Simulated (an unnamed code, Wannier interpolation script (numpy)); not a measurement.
## TaP: cost and accuracy of the Hall conductivities

Aim: repeat the whole chain for TaP with tighter settings, and see what each step buys.

Program: the unnamed code. Level of theory: PBE, plane waves, spinors with spin–orbit coupling; Wannier interpolation. Results are calculated unless marked as measured.

## (1) The structure

It takes space group P-6m2 (No. 187, hexagonal). Conventional cell: a = 3.320 Å, b = 3.320 Å, c = 3.312 Å, α = 90.00°, β = 90.00°, γ = 120.00°. Ta has 6 P at 2.53 Å nearest. P has 6 Ta at 2.53 Å nearest. Farther neighbours are not listed.

The cell is taken from the Materials Project. The cell comes from a database of computed structures and need not be a phase that has been made.

## (2) The state with spin–orbit coupling, the unnamed code

A spin Hall current needs spin–orbit coupling here, so the states are spinors from the start. The run fixes the density and the energy scale for the windows of the Wannier step. A path through the zone is solved too, as a test for the model.

File input.yaml:

```yaml
crystal:
  lattice:
    - [3.3203021954, 0.0, 0.0]
    - [-1.6601510977, 2.8754660495, 0.0]
    - [0.0, 0.0, 3.31201095]
  atoms:
    - { symbol: Ta, position: [0.66666667, 0.33333333, 0.0] }
    - { symbol: P, position: [0.0, 0.0, 0.5] }
kpoints:
  mp_grid: { grid: [6, 6, 5] }
  band_path:
    path:
      - [0.0, 0.0, 0.0]
      - [0.5, 0.0, 0.0]
      - [0.3333333333, 0.3333333333, 0.0]
      - [0.0, 0.0, 0.0]
      - [0.0, 0.0, 0.5]
      - [0.5, 0.0, 0.5]
    npoints: 15
scf:
  occupations: { method: fermi_dirac, width: 0.05 }
  n_extra_bands: 18
  max_iter: 120
hamiltonian:
  xc: pbe
magnetization:
  noncollinear: true
  spin_orbit: true
output:
  write_bands: true
  eigenvalues: true
checkpoint:
  write: ck
```

On the command line:

```sh
$ dft run input.yaml --threads 2 --pin off --max-ram 5120MiB --backend cpu --events-out ev --progress --plain --runs-dir out
```

Numbers of over 12 decimals in the logs are rounded to 6 here.

Log:

```text
scf.n_extra_bands = 18 over 18 filled bands (N_el = 18.0): the run solves 36 bands
Engine: dft, aarch64-unknown-linux-gnu
Pseudopotentials: kind: paw_fr
Pseudopotential: Ta, paw_fr, valence charge 13, recommended cutoff 420 eV (normal), Ta.paw#standard-fr
Pseudopotential: P, paw_fr, valence charge 5, recommended cutoff 420 eV (normal), P.paw#standard-fr
Functional definition: PBE
[...]
k-point 0: bands = [... 14 lower, 13.5589, 13.5589, 15.1314, 15.1314, 17.8514, 17.8514, 18.1325, 18.1325, ... 14 higher]
  k-point 1: bands = [... 14 lower, 13.8405, 13.8405, 15.8896, 15.8896, 16.3812, 16.5156, 16.5156, 16.7163, ... 14 higher]
  k-point 2: bands = [... 14 lower, 14.1458, 14.3344, 15.2220, 15.5621, 15.6777, 15.6777, 18.1529, 18.1529, ... 14 higher]
  k-point 20: bands = [... 14 lower, 12.4185, 12.4850, 15.3781, 15.4348, 18.6669, 18.6810, 20.0167, 20.1100, ... 14 higher]
[key lines of the parts left out:]
SCF converged after 7 iterations
Magnetization: |M| = 0.0000 μB,  M = (+0.0000, +0.0000, +0.0000) μB
Free energy (F): -10712.400307 eV
Fermi energy:    15.832766 eV
```

Elapsed: 5.7 s, on 2 threads of Arm Neoverse V2, shared host; peak memory 0.37 GiB.

This step gave:

- Fermi energy: 15.83 eV

The run, held to time reversal, converged; its Fermi energy lies at 15.83 eV on this program's zero.

## (3) The Wannier set

The dense sums are done on a tight-binding model made from this coarse mesh. The frozen window covers the Fermi energy, where the model has to be best; the outer window reaches high to give the trial orbitals states to project on.

Trial orbitals: Ta 6s, Ta 6p, Ta 5d, P 3s and P 3p (26 spinor functions). The windows are counted from the Fermi energy of the run before: outer to 39.5 eV above it, frozen to 2.0 eV.

input.yaml, the sections that differ from step 2:

```yaml
kpoints:
  mp_grid: { grid: [6, 6, 5] }
checkpoint:
  read: ck
output:
  wannier:
    kmesh: [4, 4, 4]
    projections:
      - { species: Ta, l: s, shell: 6 }
      - { species: Ta, l: p, shell: 6 }
      - { species: Ta, l: d, shell: 5 }
      - { species: P, l: s, shell: 3 }
      - { species: P, l: p, shell: 3 }
    seedname: w
    disentanglement:
      window: [2.16, 55.33]
      frozen_window: [2.16, 17.83]
      conv_tol: 1.0e-07
      mix: 1.0
    minimise: true
    conv_tol: 1.0e-05
    max_iter: 1500
    write_tb: true
# crystal, scf, hamiltonian, magnetization: as in step 2
```

Log:

```text
Ta: the file doesn't list 6p, so it is added from the neutral free atom; the dataset's partial waves leave at most 8.4e-4 of an orbital's norm unspanned inside its sphere
[...]
Crystal: 2 atoms, lattice volume = 31.621 Å³
Basis set: ecut = 420 eV, 635 PW (Γ)
Bands: 36, of which v1, the nominal top of the filled ones, is band 18 counted from 1 (17 counted from 0)
[...]
WARN: <dir> 562 periodic images of 562 elements of H(R) lie 4.88e-4 to 1.95e-3 Å beyond their element's nearest image, near the 9.77e-4 Å window within which an element is shared among its images; whether they share it moves the interpolated H(k) by 1.1e-1 eV (Frobenius norm, root mean square over the Brillouin zone); at the model's own mesh points H(k) does not change
[key lines of the parts left out:]
SCF converged after 2 iterations
Magnetization: |M| = 0.0000 μB,  M = (+0.0000, +0.0000, +0.0000) μB
Free energy (F): -10712.400307 eV
Fermi energy:    15.832785 eV
```

Elapsed: 22 s, on 2 threads; peak memory 0.5 GiB; 42 s of CPU time.

This step gave:

| Property | Result |
| --- | --- |
| gauge-invariant spread | 23.16 Å² |
| total spread | 29.00 Å² |
| line searches of the spread | 47 |
| subspace iterations | 305 |
| mean miss of frozen states between mesh points | 0.02289 eV |

The run warns that some states missed the solver's threshold; the test on the path below shows whether that reached the model.

## (4) Interpolation on dense meshes

The spin Berry curvature peaks sharply where spin–orbit coupling splits states near the Fermi energy, so the sum is repeated on finer meshes, and a temperature smooths the occupation step.

A script picks the subspace from the projections, lowers the spread by a short descent, and takes spin and orbital operators from the orthonormalised projections. Pairs of states closer than 0.02 eV are damped in the spin and orbital sums (the key broadening serves the optics alone). Meshes are rounded to multiples of the Wannier mesh, and the results are averaged over the point group, which imposes its zeros and equalities. The tops of the windows are set anew from the energies on the Wannier mesh. The key l_leaves_out drops the listed p shells from the orbital operator. 

File berry.in:

```
seed = w
model = projections
fermi_energy = 15.83277
temperature = 100
threads = 2
electrons = 10
meshes = 20 20 20  48 48 48  68 68 68
reduce_mesh = true
outer_window = 2.16 55.11
frozen_window = 2.16 17.83
subspace_iterations = 15
spread_steps = 150
start = atomic
l_leaves_out = 2  # p shells of the metals
broadening = 0.05
plane = -0.5 -0.0 -0.5  1 0 0  0 0 1
plane_points = 61
node_window = 0.2
node_mesh = 14
bands_file = bands.tsv
path = 0 0 0  0.5 0 0  0.33333333 0.33333333 0  0 0 0  0 0 0.5  0.5 0 0.5
check_window = 1.5
```

On the command line:

```sh
$ python berry.py berry.in
```

Log:

```text
Wannier interpolation of Berry-phase quantities

 bands 74, functions 26, k-points 64 (4 4 4), neighbours 8
 states in the outer window: 58 to 64; frozen: 10 to 14
 subspace: Omega_I = 22.8163 A^2 after 15 iterations; least singular value of the projections 1.05e-01; spread descent 150 steps; share on the trial orbitals 0.9814
 total spread 28.5604 A^2
   n      centre (A)                     spread (A^2)
   1    1.6313    1.5173    0.0024     1.2519
   2    1.5671    1.5663    0.0140     1.2434
   3    1.1826    1.2406   -0.5593     1.2076
   4    1.2715    1.1826    0.5934     1.2238
   5    2.1770    1.2686    0.5151     1.2154
   6    2.1758    1.2826   -0.5078     1.2130
[...]
sums are averaged over 24 operations of the point group (12 with time reversal)
 Fermi level of the model for 10 electrons at 100 K: 15.7143 eV (-118 meV from the typed one)

 bands on the path within 1.5 eV of the Fermi level: miss against the run's own, r.m.s. 40.7 meV, largest 139 meV (510 levels)
 model ready after 10 s

 anomalous Hall conductivity at the Fermi level (S/cm)
   mesh            T = 0: yz          zx          xy    |  T: yz          zx          xy       seconds   points summed
   20   20   20          0.0         0.0         0.0  |         0.0         0.0         0.0       4.4      8000
   48   48   48          0.0         0.0         0.0  |         0.0         0.0         0.0       4.7      8512
   68   68   68          0.0         0.0         0.0  |         0.0         0.0         0.0       9.9     19008
 mesh 20 20 20: spin Hall z:xy x:yz y:zx    -267.0    -345.3    -199.0; orbital    2331.7    1544.9    1847.1; Nernst   0.000   0.000   0.000
 mesh 48 48 48: spin Hall z:xy x:yz y:zx    -255.2    -393.5    -357.4; orbital    2273.0    1518.8    1865.1; Nernst   0.000   0.000   0.000
 mesh 68 68 68: spin Hall z:xy x:yz y:zx    -259.1    -393.9    -348.7; orbital    2273.5    1517.8    1855.9; Nernst   0.000   0.000   0.000
 largest part removed by the averaging on the shifted mesh 20 20 20 (noise of model and mesh): ahc 26, shc 81, ohc 54

 at the Fermi level, T = 100 K: states below 10.000, density of states 0.355 /eV a cell
[...]
plasma energies xx yy zz (eV):    1.428    1.428    2.286
[...]
spin Hall conductivity ((hbar/e) S/cm); rows current, columns field
   x         0.0        0.0        0.0
             0.0        0.0     -393.9
             0.0      348.7        0.0
   y         0.0        0.0      393.9
             0.0        0.0        0.0
          -348.7        0.0        0.0
   z         0.0     -259.1        0.0
           259.1        0.0        0.0
             0.0        0.0        0.0
 orbital (atom-centred) Hall conductivity ((hbar/e) S/cm); rows current, columns field
   x         0.0        0.0        0.0
             0.0        0.0     1517.8
             0.0    -1855.9        0.0
   y         0.0        0.0    -1517.8
             0.0        0.0        0.0
          1855.9        0.0        0.0
   z         0.0     2273.5        0.0
         -2273.5        0.0        0.0
             0.0        0.0        0.0
[...]
curvature map on 61 x 61 points: largest |Omega| x y z (A^2)      174.5      174.7      193.7

 touching points of neighbouring bands within 0.2 eV: 2 found (0 s; the search isn't exhaustive)
    k (fractional)              lower band  E-EF (eV)  Chern number
  -0.0332   0.0437   0.4881       11       0.006 line or unresolved
   0.0271  -0.0531   0.3245       10      -0.054 line or unresolved

 done after 32 s
```

The job ended after 32 s (2 threads; peak memory 0.27 GiB).

Counting electrons on the dense mesh moves the Fermi energy by -118 meV from the typed one; the mesh and smearing of the self-consistent run and the miss of the model all enter. All sums of the script use the moved value.

The model follows the run's bands within 1.5 eV of the Fermi energy to 41 meV r.m.s. and 139 meV at worst, inside the 50 and 400 meV that were set as limits.

On the meshes from coarse to fine the spin Hall component z:xy at 100 K reads -267, -255 and -259 (hbar/e) S/cm. The last step changes it by about 2 %, so at the Fermi energy the sum has settled for this model.

T = 100 K, mesh [68, 68, 68]. Table of spin Hall conductivity by shift of the Fermi energy, zero at the neutral filling; values in (hbar/e) S/cm:

```tsv
shift of the Fermi energy (eV)	z:xy	x:yz	y:zx
-1.50	-287	-527	-1070
-1.40	-173	-398	-731
-1.30	-110	-474	-408
-1.20	-97.6	-494	-168
-1.10	-116	-546	-74.8
-1.00	-117	-561	-95.3
-0.90	-125	-619	-161
-0.80	-103	-606	-193
-0.65	-42.1	-522	-176
-0.55	-23.1	-468	-184
-0.45	-172	-390	-227
-0.35	-268	-338	-277
-0.25	-381	-292	-308
-0.15	-480	-266	-329
-0.05	-375	-308	-314
0.00	-259	-394	-349
0.05	-146	-463	-357
0.15	-36.8	-437	-316
0.25	45.1	-452	-339
0.35	75.1	-437	-381
0.45	38.1	4.2	-234
0.55	26	66.4	-96.8
0.65	7	86.6	-60.1
0.80	17.6	182	36.8
0.90	40.8	199	61.2
1.00	41.6	234	59.4
1.10	73.6	287	75
1.20	90.5	323	96.4
1.30	110	380	132
1.40	157	467	53.6
1.50	198	428	51.7
```

## (5) SCF on spinors, the unnamed code

The chain is run anew with the self-consistent mesh, the Wannier mesh and the top of the frozen window raised together, so their effects aren't told apart.

input.yaml, the sections that differ from step 3:

```yaml
kpoints:
  mp_grid: { grid: [7, 7, 6] }
  band_path:
    path:
      - [0.0, 0.0, 0.0]
      - [0.5, 0.0, 0.0]
      - [0.3333333333, 0.3333333333, 0.0]
      - [0.0, 0.0, 0.0]
      - [0.0, 0.0, 0.5]
      - [0.5, 0.0, 0.5]
    npoints: 15
output:
  write_bands: true
  eigenvalues: true
checkpoint:
  write: ck
# crystal, scf, hamiltonian, magnetization: as in step 3
```

On the command line:

```sh
$ dft run input.yaml --threads 2 --pin off --max-ram 5120MiB --backend cpu --events-out ev --progress --plain --runs-dir out
```

Log:

```text
[...]
Crystal: 2 atoms, lattice volume = 31.621 Å³
Basis set: ecut = 420 eV, 635 PW (Γ)
Bands: 36, of which v1, the nominal top of the filled ones, is band 18 counted from 1 (17 counted from 0)
Symmetry: 12 space group operations + 12 with time reversal
[...]
k-points: 32 of 294 (time reversal used)
Projection manifold: j_resolved (fully-relativistic pseudo-atomic orbitals)
[...]
k-point 0: bands = [... 14 lower, 13.5586, 13.5586, 15.1317, 15.1317, 17.8561, 17.8561, 18.1372, 18.1372, ... 14 higher]
  k-point 1: bands = [... 14 lower, 13.7630, 13.7630, 15.6671, 15.6671, 16.7099, 16.7577, 16.7577, 17.0232, ... 14 higher]
  k-point 2: bands = [... 14 lower, 14.1147, 14.2088, 15.4048, 15.7245, 15.7245, 15.8074, 17.4088, 17.4088, ... 14 higher]
  k-point 31: bands = [... 14 lower, 12.8726, 12.9415, 15.1311, 15.1622, 19.2026, 19.2045, 19.6883, 19.7782, ... 14 higher]
[key lines of the parts left out:]
SCF converged after 7 iterations
Magnetization: |M| = 0.0000 μB,  M = (+0.0000, +0.0000, +0.0000) μB
Free energy (F): -10712.406779 eV
Fermi energy:    15.839862 eV
```

Run time: 6.6 s. Hardware: 2 threads; peak memory 0.4 GiB; 13 s of CPU time.

This step gave:

```yaml
fermi_energy: 15.84 eV
```

The run, held to time reversal, converged; its Fermi energy lies at 15.84 eV on this program's zero.

Against the run before, the free energy moves by -3.2 meV an atom.

## (6) Overlaps and projections

The Wannier step is made anew for this run.

Trial orbitals: Ta 6s, Ta 6p, Ta 5d, P 3s and P 3p (26 spinor functions). The windows are counted from the Fermi energy of the run before: outer to 39.5 eV above it, frozen to 3.0 eV.

input.yaml, the sections that differ from step 5:

```yaml
kpoints:
  mp_grid: { grid: [7, 7, 6] }
checkpoint:
  read: ck
output:
  wannier:
    kmesh: [5, 5, 4]
    projections:
      - { species: Ta, l: s, shell: 6 }
      - { species: Ta, l: p, shell: 6 }
      - { species: Ta, l: d, shell: 5 }
      - { species: P, l: s, shell: 3 }
      - { species: P, l: p, shell: 3 }
    seedname: w
    disentanglement: { window: [2.16, 55.33], frozen_window: [2.16, 18.84] }
# crystal, scf, hamiltonian, magnetization: as in step 5
```

Log:

```text
[...]
Crystal: 2 atoms, lattice volume = 31.621 Å³
Basis set: ecut = 420 eV, 635 PW (Γ)
Bands: 36, of which v1, the nominal top of the filled ones, is band 18 counted from 1 (17 counted from 0)
Symmetry: 12 space group operations + 12 with time reversal
[...]
k-points: 32 of 294 (time reversal used)
Projection manifold: j_resolved (fully-relativistic pseudo-atomic orbitals)
[...]
k-point 0: bands = [... 14 lower, 13.5586, 13.5586, 15.1317, 15.1317, 17.8561, 17.8561, 18.1372, 18.1372, ... 14 higher]
  k-point 1: bands = [... 14 lower, 13.7630, 13.7630, 15.6671, 15.6671, 16.7099, 16.7577, 16.7577, 17.0232, ... 14 higher]
  k-point 2: bands = [... 14 lower, 14.1147, 14.2088, 15.4049, 15.7245, 15.7245, 15.8074, 17.4088, 17.4088, ... 14 higher]
  k-point 31: bands = [... 14 lower, 12.8726, 12.9415, 15.1311, 15.1622, 19.2026, 19.2045, 19.6883, 19.7782, ... 14 higher]
[key lines of the parts left out:]
SCF converged after 2 iterations
Magnetization: |M| = 0.0000 μB,  M = (+0.0000, +0.0000, +0.0000) μB
Free energy (F): -10712.406779 eV
Fermi energy:    15.839872 eV
```

Run time: 18 s. Hardware: 2 threads; peak memory 0.62 GiB; 33 s of CPU time.

The run warns that some states missed the solver's threshold; the test on the path below shows whether that reached the model.

The run wrote the overlaps, projections and energies for the next step.

## (7) Sums over the zone

The script again builds its own model from the overlaps and sums it.

File berry.in:

```
seed = w
model = projections
fermi_energy = 15.83986
temperature = 100
threads = 2
electrons = 10
meshes = 25 25 20  50 50 40  75 75 60
reduce_mesh = true
outer_window = 2.16 54.88
frozen_window = 2.16 18.84
subspace_iterations = 15
spread_steps = 150
start = atomic
l_leaves_out = 2  # p shells of the metals
broadening = 0.1
plane = -0.5 -0.5 -0.0  1 0 0  0 1 0
plane_points = 61
node_window = 0.2
node_mesh = 14
bands_file = bands.tsv
path = 0 0 0  0.5 0 0  0.33333333 0.33333333 0  0 0 0  0 0 0.5  0.5 0 0.5
check_window = 1.5
```

On the command line:

```sh
$ python berry.py berry.in
```

Log:

```text
Wannier interpolation of Berry-phase quantities

 bands 74, functions 26, k-points 100 (5 5 4), neighbours 8
 states in the outer window: 58 to 65; frozen: 10 to 14
 subspace: Omega_I = 24.1805 A^2 after 15 iterations; least singular value of the projections 1.05e-01; spread descent 74 steps; share on the trial orbitals 0.9803
 total spread 35.3284 A^2
   n      centre (A)                     spread (A^2)
   1    1.6601    1.8257    0.0001     1.3257
   2    1.6597    1.8257    0.0000     1.3257
   3    1.6602    1.3309   -0.0005     1.7096
   4    1.6602    1.3309    0.0001     1.7096
   5    1.6602    1.4162    0.0000     1.8423
   6    1.6613    1.4162    0.0000     1.8423
[...]
sums are averaged over 24 operations of the point group (12 with time reversal)
 Fermi level of the model for 10 electrons at 100 K: 15.7475 eV (-92 meV from the typed one)

 bands on the path within 1.5 eV of the Fermi level: miss against the run's own, r.m.s. 14.3 meV, largest 61 meV (508 levels)
 model ready after 10 s

 anomalous Hall conductivity at the Fermi level (S/cm)
   mesh            T = 0: yz          zx          xy    |  T: yz          zx          xy       seconds   points summed
   25   25   20          0.0         0.0         0.0  |         0.0         0.0         0.0       6.9     12500
   50   50   40          0.0         0.0         0.0  |         0.0         0.0         0.0       4.8      8400
   75   75   60          0.0         0.0         0.0  |         0.0         0.0         0.0      11.8     21600
 mesh 25 25 20: spin Hall z:xy x:yz y:zx    -197.5    -275.0    -201.7; orbital    2479.6    1769.0    1920.0; Nernst   0.000   0.000   0.000
 mesh 50 50 40: spin Hall z:xy x:yz y:zx    -179.8    -277.5    -342.5; orbital    2458.5    1748.1    1906.2; Nernst   0.000   0.000   0.000
 mesh 75 75 60: spin Hall z:xy x:yz y:zx    -182.7    -274.3    -331.0; orbital    2463.8    1744.8    1920.6; Nernst   0.000   0.000   0.000
 largest part removed by the averaging on the shifted mesh 25 25 20 (noise of model and mesh): ahc 35, shc 32, ohc 30

 at the Fermi level, T = 100 K: states below 9.999, density of states 0.339 /eV a cell
[...]
plasma energies xx yy zz (eV):    1.524    1.524    2.202
[...]
spin Hall conductivity ((hbar/e) S/cm); rows current, columns field
   x         0.0        0.0        0.0
             0.0        0.0     -274.3
             0.0      331.0        0.0
   y         0.0        0.0      274.3
             0.0        0.0        0.0
          -331.0        0.0        0.0
   z         0.0     -182.7        0.0
           182.7        0.0        0.0
             0.0        0.0        0.0
 orbital (atom-centred) Hall conductivity ((hbar/e) S/cm); rows current, columns field
   x         0.0        0.0        0.0
             0.0        0.0     1744.8
             0.0    -1920.6        0.0
   y         0.0        0.0    -1744.8
             0.0        0.0        0.0
          1920.6        0.0        0.0
   z         0.0     2463.8        0.0
         -2463.8        0.0        0.0
             0.0        0.0        0.0
[...]
curvature map on 61 x 61 points: largest |Omega| x y z (A^2)        0.1        0.2        7.0

 touching points of neighbouring bands within 0.2 eV: 1 found (0 s; the search isn't exhaustive)
    k (fractional)              lower band  E-EF (eV)  Chern number
   0.0000   0.0123   0.5000       11      -0.022 line or unresolved

 done after 37 s
```

It took 37 s on 2 threads; peak memory 0.38 GiB; 63 s of CPU time.

Counting electrons on the dense mesh moves the Fermi energy by -92 meV from the typed one; the mesh and smearing of the self-consistent run and the miss of the model all enter. All sums of the script use the moved value.

The model follows the run's bands within 1.5 eV of the Fermi energy to 14 meV r.m.s. and 61 meV at worst, inside the 50 and 400 meV that were set as limits.

On the meshes from coarse to fine the spin Hall component z:xy at 100 K reads -198, -180 and -183 (hbar/e) S/cm. The last step changes it by about 2 %, so at the Fermi energy the sum has settled for this model.

[end of part 1 of 2]

[Logs and program files are shortened in this print: banners, set-up blocks, solver, clock and traceback lines can be left out without a mark of their own.]

[Logs are printed without paths, hosts, clocks, repeated set-up lines and the standing remarks that a program may print on its own settings, such as how far it seeks lower states.]

[Hosts, paths, dates, database ids (printed as entryN), source tags and the programs' standing remarks are cut or masked in the printed files.]

[Where a cell is said to come from a database of computed structures, the database is the Materials Project.]

[Lattice constants of own cells that a recipe calls measured were typed without a cited source.]
